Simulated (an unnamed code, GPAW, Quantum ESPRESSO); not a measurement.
# Bands by layer and vacuum level of bilayer T-SnBr2, part 2 of 7

Aim: the bands that angle-resolved photoemission would see on bilayer T-SnBr2, and the vacuum level. Spin–orbit coupling is left out of the bands unless a step names it.

unnamed code, Quantum ESPRESSO 7.5 and GPAW 26.7.0; DFT, LDA, plane-wave PAW, default files, scalar-relativistic (the session's first sound run).

So far, gap on the k-mesh (eV): step 2 (the crystal that the slab is cut from) 1.75.

**4. Layer-resolved bands, DOS and potential**

This is the main run. States are solved along the surface zone's path and weighed by where they lie along the normal, since photoemission sees the top layers.

The input, input.yaml:

```yaml
crystal:
  lattice:
    - [4.3298098378, 0.0, 0.0]
    - [-2.1649049189, 3.7497253131, 0.0]
    - [0.0, 0.0, 24.9055074935]
  atoms:
    - { symbol: Br, position: [0.3333333333, 0.6666666667, 0.675628366] }
    - { symbol: Sn, position: [0.0, 0.0, 0.6126205708] }
    - { symbol: Br, position: [0.6666666667, 0.3333333333, 0.5497150145] }
    - { symbol: Br, position: [0.3333333333, 0.6666666667, 0.4502849855] }
    - { symbol: Sn, position: [0.0, 0.0, 0.3873794292] }
    - { symbol: Br, position: [0.6666666667, 0.3333333333, 0.324371634] }
kpoints:
  mp_grid: { grid: [6, 6, 1] }
scf:
  occupations: { method: fermi_dirac, width: 0.02 }
  n_extra_bands: 12
hamiltonian:
  xc: lda
  pseudopotentials: { kind: paw }
output:
  forces: true
  write_potential: true
  volumetric_format: []
  efg: { contact_densities: true }
  dos:
    projected: true
    de: 0.05
    e_range: [-30, 12]
    method: { smearing: { sigma: 0.12, scheme: gaussian } }
  eigenstates:
    kpoints:
      - [0.33333333, 0.33333333, 0.0]
      - [0.31666667, 0.31666667, 0.0]
      - [0.3, 0.3, 0.0]
      - [0.28333333, 0.28333333, 0.0]
      - [0.26666667, 0.26666667, 0.0]
      - [0.25, 0.25, 0.0]
      # [... 40 more points ...]
      - [0.36666667, 0.26666667, 0.0]
      - [0.35, 0.3, 0.0]
    e_range: [-8.0, 6.0]
    unfold:
      supercell_matrix: [[1, 0, 0], [0, 1, 0], [0, 0, 1]]
      layers:
        axis: 3
        edges: [0.163764, 0.418832, 0.418932, 0.581068, 0.581168, 0.836235]
```

On the command line:

```bash
dft run input.yaml --threads 4 --pin off --max-ram 12288MiB --backend cpu --events-out ev --progress --plain --runs-dir out
```

Numbers of over 12 decimals in the logs are rounded to 6 here.

What it wrote:

```text
[...]
Crystal: 6 atoms, lattice volume = 404.356 Å³
Basis set: ecut = 420 eV, 7937 PW (Γ)
Bands: 40, of which v1, the nominal top of the filled ones, is band 28 counted from 1 (27 counted from 0)
Symmetry: 12 space group operations
[...]
k-points: 7 of 36
[...]
SCF iter   1: F=—  HF=-22538.505906 eV  |F-HF|=—  |Δ(HF+E_count)|=         —  Δρ=3.21e-3  dr2=4.43e-2  ethr=1.77e-3  ⟨swp⟩=8.9  Hψ=1504  notcnv=0  defer=4
[...]
SCF iter   8: F=-22538.494182 eV  HF=-22538.494182 eV  |F-HF|=6.88e-9  |Δ(HF+E_count)|=   6.19e-8  Δρ=1.34e-6  dr2=9.91e-9  ethr=1.79e-10  ⟨swp⟩=20.6  Hψ=2494  notcnv=0
SCF 1 converged in 8 iterations: F = -22538.494182 eV  dr2 = 9.91e-9
[...]
SCF converged after 8 iterations
Free energy (F): -22538.494182 eV
[...]
Internal energy: -22538.494182 eV  (E = F + TS)
E sigma→0 (E₀):  -22538.494182 eV
Fermi energy:    -0.509851 eV
[...]
--- Forces (eV/Å), atoms counted from 1 ---
  atom   1  Br     0.00000000     0.00000000     0.07046681
  atom   2  Sn    -0.00000000    -0.00000000     0.05165144
  atom   3  Br     0.00000000    -0.00000000     0.02927748
  atom   4  Br     0.00000000     0.00000000    -0.02927748
  atom   5  Sn     0.00000000     0.00000000    -0.05165144
  atom   6  Br    -0.00000000    -0.00000000    -0.07046681
  max |Σ_I F_I| component: 1.88e-17 eV/Å
[...]
atom   1  Br V_zz =    -3.933708   η = 0.0000   by run symmetry: allowed
            electrostatic potential = -4900.662775 V   contact ρ = 291869.686945 e/Å³
  atom   2  Sn V_zz =    +3.179719   η = 0.0000   by run symmetry: allowed
            electrostatic potential = -8161.110315 V   contact ρ = 1231599.922968 e/Å³
  atom   3  Br V_zz =    -3.082134   η = 0.0000   by run symmetry: allowed
            electrostatic potential = -4900.612570 V   contact ρ = 291871.655838 e/Å³
  atom   4  Br V_zz =    -3.082134   η = 0.0000   by run symmetry: allowed
            electrostatic potential = -4900.612570 V   contact ρ = 291871.655838 e/Å³
  atom   5  Sn V_zz =    +3.179719   η = 0.0000   by run symmetry: allowed
            electrostatic potential = -8161.110315 V   contact ρ = 1231599.922968 e/Å³
  atom   6  Br V_zz =    -3.933708   η = 0.0000   by run symmetry: allowed
            electrostatic potential = -4900.662775 V   contact ρ = 291869.686945 e/Å³
--- Band table (eV; the first three rows and the last of 7) ---
  k-point 0: bands = [... 24 lower, -3.2197, -2.9506, -2.5161, -1.7369, 0.2085, 0.4440, 1.8078, 1.8078, ... 8 higher]
  k-point 1: bands = [... 24 lower, -3.0731, -2.7817, -1.9051, -1.7138, 0.8094, 1.0369, 1.7560, 2.0899, ... 8 higher]
  k-point 2: bands = [... 24 lower, -3.0409, -3.0010, -2.0143, -1.5764, 1.1466, 1.4814, 2.5428, 2.6871, ... 8 higher]
  k-point 6: bands = [... 24 lower, -2.8880, -2.8880, -1.7591, -1.2421, 2.3791, 2.3791, 2.8154, 2.8799, ... 8 higher]
```

The job ended after 13 s (4 threads of Intel Xeon Platinum 8375C at 2.90GHz (Ice Lake), shared host; peak memory 1.1 GiB).

This step gave:

| Property | Result |
| --- | --- |
| free energy | -22538.4942 eV |
| share of occupied states in no projected shell | 0.0032 of the occupied states in the window |

A(k,E), total over k along the path and E. Zero: valence-band maximum.

Ten even steps from '_' (0.1 eV⁻¹) to '@' (8.5 eV⁻¹), each cell a mean:
```
________________..::::::::::::::............______......____
__________________________________________..........________
::::::::....__________________________..::::------::::::::::
++++==--::::--::..______________..::==++==----::------==++++
::::::--====--::--================--::..__________..::--::::
________..::----::::....::::..........::::::::::::::..______
______________..::::..______..::::::......__________________
____________________..::::::::______________________________
____________________________________________________________
____________________________________________________________
..::::::::::::::............................______..::::::..
....________......::::......::::::........::::::::..........
::::::::::::::::::::::::----::::::::::..................::::
::::--------==++++**##@@@@@@##**++====++++++++++++====--::::
::::::----======++******++****##**++==------------::::::::::
::--------========::..______..::----==============--------::
++++====----::..__________________..::::::::::::::--====++++
::::::....____________________________..................::::
____________________________________________________________
____________________________________________________________
______________....::::::::::::::....________________________
::::::::::::::::....____________....::::::::::::::::::::::::
```
Columns: k along the path (Å⁻¹) from 0 to 2.29; rows upwards: E (eV) from -6.97 to 5.94.

A(k,E), top over k along the path and E. Zero: valence-band maximum.

Values in eV⁻¹, 12 rows by 16 columns, each cell a mean:
```
0.08 0.11 0.16 0.21 0.32 0.54 0.60 0.58 0.45 0.33 0.33 0.35 0.38 0.35 0.25 0.09
1.07 0.84 0.66 0.53 0.20 0.11 0.10 0.10 0.13 0.35 0.83 1.03 1.05 1.06 1.01 1.07
0.70 0.93 1.10 1.06 1.12 1.19 1.20 1.20 1.18 1.02 0.60 0.40 0.38 0.54 0.74 0.70
0.05 0.06 0.11 0.31 0.59 0.53 0.35 0.43 0.58 0.53 0.45 0.40 0.38 0.22 0.07 0.05
0.05 0.04 0.05 0.05 0.07 0.17 0.35 0.26 0.10 0.07 0.06 0.05 0.05 0.04 0.04 0.04
0.39 0.42 0.43 0.40 0.30 0.21 0.19 0.20 0.24 0.29 0.28 0.22 0.17 0.26 0.39 0.39
0.37 0.33 0.33 0.40 0.52 0.63 0.64 0.63 0.59 0.51 0.46 0.47 0.51 0.44 0.34 0.37
0.86 0.90 1.04 1.20 1.42 1.88 2.11 2.03 1.66 1.29 1.19 1.20 1.20 1.08 0.93 0.86
1.01 1.04 1.01 1.01 0.86 0.41 0.19 0.27 0.63 0.95 0.99 0.90 0.86 0.96 0.99 1.00
0.58 0.53 0.40 0.20 0.08 0.05 0.05 0.05 0.06 0.15 0.30 0.44 0.49 0.50 0.57 0.59
0.06 0.06 0.06 0.06 0.07 0.08 0.10 0.09 0.08 0.06 0.06 0.06 0.07 0.06 0.06 0.06
0.49 0.52 0.56 0.59 0.60 0.59 0.57 0.58 0.59 0.60 0.58 0.54 0.50 0.50 0.50 0.49
```
Columns: k along the path (Å⁻¹) from 0 to 2.29; rows upwards: E (eV) from -6.97 to 5.94.

A(k,E), middle over k along the path and E. Zero: valence-band maximum.

Ten even steps from '_' (0.02 eV⁻¹) to '@' (3.03 eV⁻¹), each cell a mean:
```
__________..______________________..........______......____
__________________________________________..........________
::::::::....____________________________..::::::::::::::::::
======--::::::::..________________..::----::::::::::::--====
....::------::::::::::::::::::::--::::______________::::....
__________..::--::......................::::::::::::..______
______________..::::..______..::::......____________________
____________________..::::::::..____________________________
____________________________________________________________
____________________________________________________________
::::::::::::::::..............................__....::::::::
................::::::......::::::......::::::::::::........
::::::::::::::::::::::::::::::::::--::::............::::::::
------------==++****##@@@@@@##**++++++++++++++++++++==------
::::::----====++++##%%@@@@@@@@%%##++==----::::::::::::::::::
--------====--==++==::..__..::--====++++++++++++++==--------
++++++========--..______________..::::::::::::::::--==++++++
----::::....__________________________..::::::::::::::::----
____________________________________________________________
____________________________________________________________
________________..................__________________________
................__________________..........................
```
Columns: k along the path (Å⁻¹) from 0 to 2.29; rows upwards: E (eV) from -6.97 to 5.94.

Peaks of A(k,E) at the labelled points: for each region the eleven nearest the zero at most, each over 6 % of that point's highest, and the highest may be left out; weight and spread sum the levels within three half widths or 0.3 eV, so near peaks share levels. Peaks of the spectral function, the first 40 of 91 rows:

```csv
point,weight on,E (eV),A (1/eV),weight near the peak,rms spread of levels (eV)
K,total,-6.89,3.882,2,0.048
K,total,-4.11,4.893,2,0
K,total,-3.61,6.984,3,0.01
K,total,-3.15,3.017,2,0.231
K,total,-2.33,4.662,2,0
K,total,-1.65,4.583,2,0
K,total,-0.51,2.432,1,0
K,total,-0.01,2.382,1,0
K,total,3.63,4.949,3,0.206
K,total,4.11,7.35,4,0.088
K,top,-6.89,1.472,0.759,0.048
K,top,-4.11,1.241,0.482,0
K,top,-3.61,2.326,1.018,0.009
K,top,-3.15,0.916,0.549,0.23
K,top,-2.33,1.622,0.708,0
K,top,-1.65,1.219,0.52,0
K,top,-0.51,0.784,0.327,0
K,top,-0.01,0.704,0.292,0
K,top,3.63,1.869,1.064,0.195
K,top,4.11,2.52,1.332,0.083
K,middle,-6.91,0.941,0.48,0.048
K,middle,-4.11,2.409,1.035,0
K,middle,-3.61,2.329,0.963,0.011
K,middle,-3.15,1.184,0.901,0.23
K,middle,-2.33,1.417,0.584,0
K,middle,-1.65,2.143,0.958,0
K,middle,-0.51,0.863,0.346,0
K,middle,-0.01,0.973,0.415,0
K,middle,3.63,1.207,0.871,0.218
K,middle,4.11,2.306,1.332,0.096
Γ,total,-6.27,3.434,2,0.075
Γ,total,-2.39,8.575,9,0.179
Γ,total,-2.11,11.9,10,0.224
Γ,total,-1.29,3.005,2,0.217
Γ,total,-0.49,2.417,1,0
Γ,total,1.47,2.91,2,0.118
Γ,total,1.65,2.918,2,0.118
Γ,total,3.07,5.72,4,0.114
Γ,total,3.25,5.715,4,0.114
Γ,total,5.67,4.201,2,0.027
```

The DOS has structure finer than the step of the table below, so its rows give means over 1 eV, whole bins alone (the curve runs from -22.7 to 7.06 eV). Peaks (eV: height): total -20.8: 87.9, -14.2: 16.8, -2.1: 10.8; Br 4p -3.0: 6.69, -2.1: 10.4, -1.7: 10.2, -0.4: 6.23; Sn 5s -6.8: 6.11, -0.4: 2.29; Sn 5p -14.3: 1.25, -3.6: 1.94, 3.1: 5.69, 4.0: 6.86; Br 4s -14.2: 15.7.

DOS against E, zero at the valence-band maximum; means over each step; values in states/eV/cell:

```csv
E (eV),total,Br 4p,Sn 5s,Sn 5p,Br 4s,Sn 4d
-22,0,0,0,0,0,0
-21,20.0,0.0177,1.1e-4,0.00153,0.0151,20.0
-20,0.0110,0,0,0,0,0.0110
-19,0,0,0,0,0,0
-18,0,0,0,0,0,0
-17,0,0,0,0,0,0
-16,0,0,0,0,0,0
-15,2.38,0.0122,0.105,0.204,2.05,0.00178
-14,5.62,0.0121,0.0456,0.392,5.15,0.0147
-13,0,0,0,0,0,0
-12,0,0,0,0,0,0
-11,0,0,0,0,0,0
-10,0,0,0,0,0,0
-9,0,0,0,0,0,0
-8,0,0,0,0,0,0
-7,3.17,0.910,2.15,0.00524,0.0992,3.9e-4
-6,0.828,0.226,0.522,0.00194,0.0753,1.2e-4
-5,0.0605,0.0415,2.6e-4,0.0177,7.7e-4,0
-4,4.21,3.07,0.0195,1.04,0.0563,0.00169
-3,6.67,5.43,0.0322,1.11,0.0593,0.00317
-2,8.73,8.30,0.0449,0.284,0.0279,0.0112
-1,2.06,1.55,0.445,0.0206,0.0121,7.9e-4
0,2.28,1.62,0.599,0.0215,0.00675,3.7e-4
1,0.0397,3.8e-4,7.8e-5,0.0328,0.00522,0
2,1.08,0.118,0.00147,0.832,0.0962,0
3,4.45,0.818,0.00431,3.23,0.219,2.3e-4
4,5.98,1.50,0.00237,4.03,0.0911,1.5e-4
5,0.760,0.149,8.1e-4,0.275,0.00592,0
6,3.76,0.0291,0.00212,0.0309,0.00114,0
```

Simulated valence spectra by photon energy, shown to 13 eV, since a deeper line would dwarf them at some energies; the 100 % can be that line's tail at the edge; this run's widths, added to any smearing of the DOS itself: Gaussian 0.45 eV, Lorentzian 0.1 eV plus 0.03 an eV of depth. Intensity against binding energy, zero at the valence-band maximum; values in % of the maximum within 13 eV:

```csv
binding energy (eV),21.2 eV,40.8 eV,1486.7 eV,5950 eV
-1.0,0.779,0.811,1.18,1.41
-0.5,1.63,1.62,2.28,2.94
0.0,12.6,12.0,17.0,24.4
0.5,41.1,39.4,54.5,78.9
1.0,15.1,14.6,18.6,24.3
1.5,46.1,41.2,49.9,51.6
2.0,96.4,93.8,97.9,98.2
2.5,83.1,82.5,84.7,86.9
3.0,64.8,59.9,71.5,77.8
3.5,51.0,45.2,59.2,66.9
4.0,30.5,25.8,37.2,43.1
4.5,11.6,9.47,15.0,17.8
5.0,2.62,2.47,4.08,5.51
5.5,1.63,1.79,3.54,6.08
6.0,3.16,3.94,9.63,21.1
6.5,10.4,13.0,33.3,77.5
7.0,9.25,11.4,28.7,66.5
7.5,1.79,2.31,5.76,12.3
8.0,0.650,0.967,2.44,4.42
8.5,0.394,0.693,1.83,2.94
9.0,0.282,0.595,1.66,2.49
9.5,0.218,0.562,1.66,2.42
10.0,0.176,0.564,1.76,2.58
10.5,0.147,0.593,1.95,2.93
11.0,0.125,0.652,2.26,3.55
11.5,-,0.751,2.74,4.57
12.0,-,0.920,3.55,6.35
12.5,-,1.24,5.03,9.82
```

Maxima picked by a test of local sharpness, so broad peaks and shoulders can be missing; peaks within 0.45 eV of a curve's cut are left out. Valence peaks, by row:

```csv
photon energy (eV),binding energy (eV),height (% of the maximum within 13 eV),main shell,its share (%)
21.2,6.718,12.61,Br 4p,99.76
21.2,2.168,100,Br 4p,99.2
21.2,0.4678,41.97,Br 4p,99.72
40.8,20.82,185.1,Sn 4d,99.86
40.8,14.37,23.51,Br 4s,91.58
40.8,6.718,15.64,Br 4p,72.85
40.8,2.168,100,Br 4p,98.92
40.8,0.4678,40.21,Br 4p,94.91
1487,20.82,586.5,Sn 4d,99.88
1487,14.37,114,Br 4s,94.55
1487,6.718,39.68,Sn 5s,58.1
1487,2.118,100,Br 4p,96.42
1487,0.4678,55.87,Br 4p,77.04
5950,20.82,283.5,Sn 4d,99.48
5950,14.37,283.9,Br 4s,97.01
5950,6.718,92.6,Sn 5s,77.27
5950,2.118,100,Br 4p,93.28
5950,0.4678,80.97,Br 4p,52.47
```

The planar mean, electrostatic potential oscillates, so the rows of the table below give means over windows of 1 Å about each position, cut where the curve ends. Its maxima inside the range that stand out by 2 % of the span (Å: eV): 9.7: 0.578, 12.5: 4.76, 15.2: 0.578. Its minima: 8.2: -5.64, 11.2: -5.64, 13.7: -5.64, 16.7: -5.64.

From the valence-band maximum. The planar mean, electrostatic potential by z; means over each step:

```csv
z (Å),"planar mean, electrostatic potential (eV)"
0,6.19
1,6.19
2,6.19
3,6.19
4,6.19
5,6.18
6,6.11
7,4.38
8,-4.05
9,-1.64
10,-0.628
11,-4.48
12,1.88
13,1.03
14,-4.26
15,-0.421
16,-2.07
17,-3.53
18,4.84
19,6.13
20,6.18
21,6.19
22,6.19
23,6.19
24,6.19
```

Shapes are the site's partial DOS without matrix elements, which overweights lines from ligand s bands. Table of intensity by emission energy less the core level's binding energy, zero at the valence-band maximum; read off at these points; values in % of the unpolarised maximum:

```csv
emission energy less the core level's binding energy (eV),Br K-beta valence,"Br K-beta valence, E along x","Br K-beta valence, E along y","Br K-beta valence, E along z",Br L3-N1
-22.0,0.733,0.733,0.733,0.732,1.13
-21.0,0.843,0.845,0.845,0.839,1.59
-20.0,0.913,0.914,0.914,0.912,2.04
-19.0,0.988,0.986,0.986,0.993,2.89
-18.0,1.11,1.10,1.10,1.12,4.61
-17.0,1.27,1.26,1.26,1.29,8.55
-16.0,1.49,1.48,1.48,1.53,20.4
-15.0,1.80,1.76,1.76,1.86,66.6
-14.0,2.11,2.08,2.08,2.18,83.1
-13.0,2.48,2.48,2.48,2.49,25.2
-12.0,3.04,3.06,3.06,3.00,9.92
-11.0,3.87,3.92,3.92,3.77,5.18
-10.0,5.17,5.28,5.28,4.97,3.22
-9.0,7.38,7.60,7.60,6.95,2.30
-8.0,11.5,12.0,12.0,10.6,2.05
-7.0,18.3,19.0,19.0,16.9,3.25
-6.0,24.6,25.0,25.0,23.8,2.84
-5.0,37.6,38.3,38.3,36.2,1.54
-4.0,65.3,66.8,66.8,62.1,2.00
-3.0,93.1,93.3,93.3,92.6,2.10
-2.5,99.6,97.1,97.1,105,1.80
-2.3,99.8,96.0,96.0,107,1.63
-2.1,98.4,93.4,93.4,108,1.47
-2.0,97.1,91.6,91.6,108,1.39
-1.0,70.6,66.5,66.5,78.8,0.902
0.0,44.1,43.9,43.9,44.5,0.615
1.0,23.5,23.5,23.5,23.5,0.380
```

Recipe: projected DOS times atomic cross section and asymmetry factor (linear light, 0° from the polarisation), occupied states only, Fermi edge at 77 K, a Lorentzian width of 0.1 eV growing by 0.03 eV per eV of binding energy, and a resolution of 0.45 eV. Each atom is damped by exp[−depth/(λ cos θ)], θ = 75° from the normal, λ from the universal curve. Curves are cut 10 eV under the photon energy, above any shell that the free atom's threshold puts out of reach, or at the lower edge of the window: 11.2 eV at 21.2 eV, 22.8 eV at 40.8 eV, 22.8 eV at 1486.7 eV and 22.8 eV at 5950 eV. Matrix elements of the solid and inelastic losses aren't modelled, nor non-dipole terms, which matter above 3 keV.

(Continued in part 3 of 7.)

[Logs are printed without paths, hosts, clocks, repeated set-up lines and the standing remarks that a program may print on its own settings, such as how far it seeks lower states.]

[Hosts, paths, dates, database ids (printed as entryN), source tags and the programs' standing remarks are cut or masked in the printed files.]

[Maps of the electrostatic potential energy from the unnamed code leave out the sawtooth potential of an applied field or a dipole correction, so their vacuum need not be flat; work functions include it.]
